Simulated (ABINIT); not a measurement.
# Mg2Si (Fm-3m): G0W0 with ABINIT, start to end, part 3 of 3

Aim: the G0W0 gap of Mg2Si (Fm-3m) on LDA, step by step.

ABINIT 10.8.3; LDA and many-body steps on it, plane waves. Known limits of the many-body steps: not at the basis limit; mesh may overstate the screening; coarse k mesh.

So far. Step 4 (Empty states on the mesh, 4×4×4 mesh, 328 bands): On this mesh the gap is 0.158 eV. Step 5 (Screening, 4×4×4 mesh, 320 bands, screening to 244.9 eV): Local fields lower ε∞ by 12 %.

### Step 6. Self-energy, 4×4×4 mesh, 320 bands, screening to 244.9 eV

The self-energy is evaluated for the states that the input lists, and the levels follow from it, in one-shot runs by the linearised quasiparticle equation.

This step: G0W0 on LDA, plane waves, norm-conserving pseudopotentials.

File run.abi:

```
acell 3*1.0 Angstrom
rprim 
  -0.000000000000 3.175000000000 3.175000000000
  3.175000000000 -0.000000000000 3.175000000000
  3.175000000000 3.175000000000 -0.000000000000
ntypat 2
znucl 12 14
natom 3
typat 1 1 2
xred 
  0.250000000000 0.250000000000 0.250000000000
  0.750000000000 0.750000000000 0.750000000000
  0.000000000000 0.000000000000 0.000000000000
pp_dirpath "pseudos"
pseudos "Mg.upf, Si.upf"
ecut 38
ngkpt 4 4 4
nshiftk 1
shiftk 0 0 0
kptopt 1
chksymbreak 0
istwfk *1
occopt 1
irdwfk 1
optdriver 4
nband 320
gwcalctyp 0
ecutsigx 38
symsigma 1
nkptgw 3
kptgw 
  0.0000000000 0.0000000000 0.0000000000
  0.5000000000 0.5000000000 0.0000000000
  0.5000000000 0.0000000000 0.0000000000
bdgw 
  10 16
  11 14
  11 15
ecuteps 9
irdscr 1
ppmodel 1
indata_prefix "in"
outdata_prefix "out"
tmpdata_prefix "tmp"
```

Command:

```bash
$ OMP_NUM_THREADS=1 mpirun -n 4 abinit run.abi > log
```

Numbers of over 12 decimals in the logs are rounded to 6 here.

The log of the run:

```text
.Version 10.8.3 of ABINIT. v10.8.2 released Aug 2026.

 Symmetries : space group Fm -3 m (#225); Bravais cF (face-center cubic)
[... echo of the input left out ...]
== DATASET  1 ==================================================================
-   mpi_nproc: 4, omp_nthreads: 1 (-1 if OMP is not activated)

--- !DatasetInfo
iteration_state: {dtset: 1, }
dimensions: {natom: 3, nkpt: 8, mband: 320, nsppol: 1, nspinor: 1, nspden: 1, mpw: 4909, }
cutoff_energies: {ecut:  38.0, pawecutdg:  -1.0, }
electrons: {nelect:   2.40000000E+01, charge:   0.00000000E+00, occopt:   1.00000000E+00, tsmear:   1.00000000E-02, }

 SIGMA: Calculation of the GW corrections

 Based on a program developped by R.W. Godby, V. Olevano, G. Onida, and L. Reining.
 Incorporated in ABINIT by V. Olevano, G.-M. Rignanese, and M. Torrent.
.Using double precision arithmetic ; gwpc =  8

[... cell and pseudopotentials left out ...]
--------------------------------------------------------------------------------

 ==== K-mesh for the wavefunctions ====
 Number of points in the irreducible wedge :     8
[... list of points left out ...]
 Together with 48 symmetry operations and time-reversal symmetry
 yields    64 points in the full Brillouin Zone.

 ==== Q-mesh for screening function ====
 Number of points in the irreducible wedge :     8
[... list of points left out ...]
 Together with 48 symmetry operations and time-reversal symmetry
 yields    64 points in the full Brillouin Zone.

 vcoul_init : cutoff-mode = AUXILIARY_FUNCTION
 q-points for optical limit:   1
     1)      0.000010    0.000020    0.000030
 setmesh: FFT mesh size selected  =    48x   48x   48
          total number of points  =       110592

 Number of electrons calculated from density =   24.0000; Expected =   24.0000
 average of density, n =  0.055559
 r_s =    1.6257
 omega_plasma =   22.7370 [eV]

 === KS Band Gaps ===
  >>>> For spin  1
   Minimum direct gap =   1.7134 [eV], located at k-point      :   0.0000  0.0000  0.0000
   Fundamental gap    =   0.1581 [eV], Top of valence bands at :   0.0000  0.0000  0.0000
                                       Bottom of conduction at :   0.5000  0.5000  0.0000
 SIGMA fundamental parameters:
 PLASMON POLE MODEL  1
 number of plane-waves for SigmaX                 4909
 number of plane-waves for SigmaC and W            537
 number of plane-waves for wavefunctions          4909
 number of bands                                   320
 number of independent spin polarizations            1
 number of spinorial components                      1
 number of k-points in IBZ                           8
 number of q-points in IBZ                           8
 number of symmetry operations                      48
 number of k-points in BZ                           64
 number of q-points in BZ                           64
 number of frequencies for dSigma/dE                 9
 frequency step for dSigma/dE [eV]                0.25
 number of omega for Sigma on real axis              0
 max omega for Sigma on real axis  [eV]           0.00
 zcut for avoiding poles [eV]                     0.10

 EPSILON^-1 parameters (SCR file):
 dimension of the eps^-1 matrix on file            537
 dimension of the eps^-1 matrix used               537
 number of plane-waves for wavefunctions          4909
 number of bands                                   320
 number of q-points in IBZ                           8
 number of frequencies                               2
 number of real frequencies                          1
 number of imag frequencies                          1

 matrix elements of self-energy operator (all in [eV])

 Perturbative Calculation

--- !SelfEnergy_ee
iteration_state: {dtset: 1, }
kpoint     : [   0.000,    0.000,    0.000, ]
spin       : 1
KS_gap     :    1.713
QP_gap     :    2.265
Delta_QP_KS:    0.552
data: !SigmaeeData |
     Band     E0 <VxcDFT>   SigX SigC(E0)      Z dSigC/dE  Sig(E)    E-E0       E
       10   4.116 -10.093 -11.346   0.420   0.753  -0.328 -10.720  -0.627   3.488
       11   4.116 -10.093 -11.346   0.420   0.753  -0.328 -10.720  -0.627   3.488
       12   4.116 -10.093 -11.346   0.420   0.753  -0.328 -10.720  -0.627   3.488
       13   5.829  -9.450  -5.237  -4.312   0.763  -0.311  -9.526  -0.076   5.753
       14   6.620  -9.732  -5.448  -4.033   0.765  -0.307  -9.540   0.192   6.812
       15   6.620  -9.732  -5.448  -4.033   0.765  -0.307  -9.540   0.192   6.812
       16   6.620  -9.732  -5.448  -4.033   0.765  -0.307  -9.540   0.192   6.812

--- !SelfEnergy_ee
iteration_state: {dtset: 1, }
kpoint     : [   0.500,    0.500,    0.000, ]
spin       : 1
KS_gap     :    2.115
QP_gap     :    2.609
Delta_QP_KS:    0.494
data: !SigmaeeData |
     Band     E0 <VxcDFT>   SigX SigC(E0)      Z dSigC/dE  Sig(E)    E-E0       E
       11   2.159  -9.863 -11.899   1.283   0.743  -0.347 -10.422  -0.559   1.600
       12   2.159  -9.863 -11.899   1.283   0.743  -0.347 -10.422  -0.559   1.600
       13   4.274  -7.917  -4.400  -3.601   0.776  -0.288  -7.982  -0.065   4.209
       14   4.414  -9.787  -6.018  -3.546   0.768  -0.301  -9.616   0.171   4.586

--- !SelfEnergy_ee
iteration_state: {dtset: 1, }
kpoint     : [   0.500,    0.000,    0.000, ]
spin       : 1
KS_gap     :    1.833
QP_gap     :    2.518
Delta_QP_KS:    0.685
data: !SigmaeeData |
     Band     E0 <VxcDFT>   SigX SigC(E0)      Z dSigC/dE  Sig(E)    E-E0       E
       11   3.406 -10.136 -11.649   0.734   0.750  -0.334 -10.720  -0.585   2.822
       12   3.406 -10.136 -11.649   0.734   0.750  -0.334 -10.720  -0.585   2.822
       13   5.239  -9.984  -5.926  -3.926   0.765  -0.308  -9.884   0.100   5.339
       14   6.629  -9.011  -4.728  -4.131   0.766  -0.306  -8.895   0.116   6.745
       15   6.629  -9.011  -4.728  -4.131   0.766  -0.306  -8.895   0.116   6.745

== END DATASET(S) ==============================================================
================================================================================

 -outvars: echo values of variables after computation  --------
           etotal      0.0000000000E+00
            nband         320
             nkpt           8
          spgroup         225
 [... the other variables as echoed above ...]

 Calculation completed.
```

Run time: 3.2 min. Hardware: 4 MPI ranks of Arm Neoverse V1, shared host; peak memory 3.1 GiB; 13 min of CPU time.

This step gave:

```
G0W0 gap on the points computed              : 0.7210 eV
starting gap on the mesh                     : 0.1581 eV
k of the valence top                         : 0, 0, 0
k of the conduction bottom                   : 0.5, 0.5, 0
Z at the valence top                         : 0.753
Z at the conduction bottom                   : 0.776
least direct G0W0 gap on the computed points : 2.265 eV
```

The gap on the mesh goes from 0.16 eV to 0.72 eV, a correction of +0.56 eV.

Limits: finite bands, cutoff and mesh; coarse k mesh. v1 is the top filled band, c1 the lowest empty one. Levels before and after the correction, in eV, zero at the valence-band top of each column:

|  | conduction bottom | valence top |
| --- | --- | --- |
| Kohn-Sham | 0.16 | 0.00 |
| G0W0 | 0.72 | 0.00 |

|  | level | energy (eV) |
| --- | --- | --- |
| Kohn-Sham | Γ v3-v1 | 0.000 |
| Kohn-Sham | Γ c1 | 1.713 |
| Kohn-Sham | Γ c2-c4 | 2.504 |
| Kohn-Sham | (0.5 0.5 0) v2-v1 | -1.956 |
| Kohn-Sham | (0.5 0.5 0) c1 | 0.158 |
| Kohn-Sham | (0.5 0.5 0) c2 | 0.299 |
| G0W0 | Γ v3-v1 | 0.000 |
| G0W0 | Γ c1 | 2.265 |
| G0W0 | Γ c2-c4 | 3.324 |
| G0W0 | (0.5 0.5 0) v2-v1 | -1.888 |
| G0W0 | (0.5 0.5 0) c1 | 0.721 |
| G0W0 | (0.5 0.5 0) c2 | 1.098 |

### Step 7. Where the time went

Times are wall times on 4 MPI ranks of Arm Neoverse V1, shared host, good to a factor of about two.

| step | time | share | memory (GiB) |
| --- | --- | --- | --- |
| ground state | 11 s | 2 % | 0.34 |
| bands along the symmetry lines | 16 s | 3 % | 0.35 |
| empty states on the mesh | 2.4 min | 24 % | 5.3 |
| screening | 4 min | 40 % | 2.8 |
| self-energy | 3.2 min | 31 % | 3.1 |

### Step 8. Outcome

| Item | Value |
| --- | --- |
| LDA gap | 0.16 eV, indirect |
| G0W0 gap on the mesh | 0.72 eV |
| GW settings | 4×4×4 mesh, 320 bands, screening to 244.9 eV, Godby-Needs plasmon pole |
| known limits | not at the basis limit; mesh may overstate the screening; coarse k mesh |

**Reading.** G0W0 moves the gap on the mesh from 0.16 eV to 0.72 eV (+0.56 eV), with Z of 0.75 and 0.78 at the edges. Local fields lower the RPA ε∞ on this mesh from 35.11 to 30.89. Only 3 of the mesh's irreducible points were corrected, so a valley elsewhere could overtake. Bands and cutoff are finite, so the gap is not at the basis limit. The miss can reach some tenths of an eV and take either sign; the mesh is an error of its own. In the G0W0 run levels were corrected at 3 k points alone, so a gap called «on the mesh» is the least over those, and an edge elsewhere would be missed. The 4×4×4 mesh is coarse for this cell, which bears on the long-range parts of exchange and screening. The RPA ε∞ on this mesh reaches over 25; with a narrow direct gap a coarse mesh can overstate it, and the correction is then too small.

[Paths, hosts, dates, memory and timing lines, banners, echoed tables and standing remarks are left out of the program output.]

[Logs are printed without paths, hosts, clocks, repeated set-up lines and the standing remarks that a program may print on its own settings, such as how far it seeks lower states.]

[Runs of the session that timed out or met a known fault of the program may be left out.]

[Hosts, paths, dates, database ids (printed as entryN), source tags and the programs' standing remarks are cut or masked in the printed files.]

[G0W0 gaps are taken among the corrected bands and points alone; a level outside them can change the order at an edge.]

[Where the unnamed code stands beside ABINIT at settings called matched, ABINIT's density can come from a denser mesh and the files from another edition; pairs whose starting gaps differed by over 0.03 eV were left out, so agreement reads better than it is.]
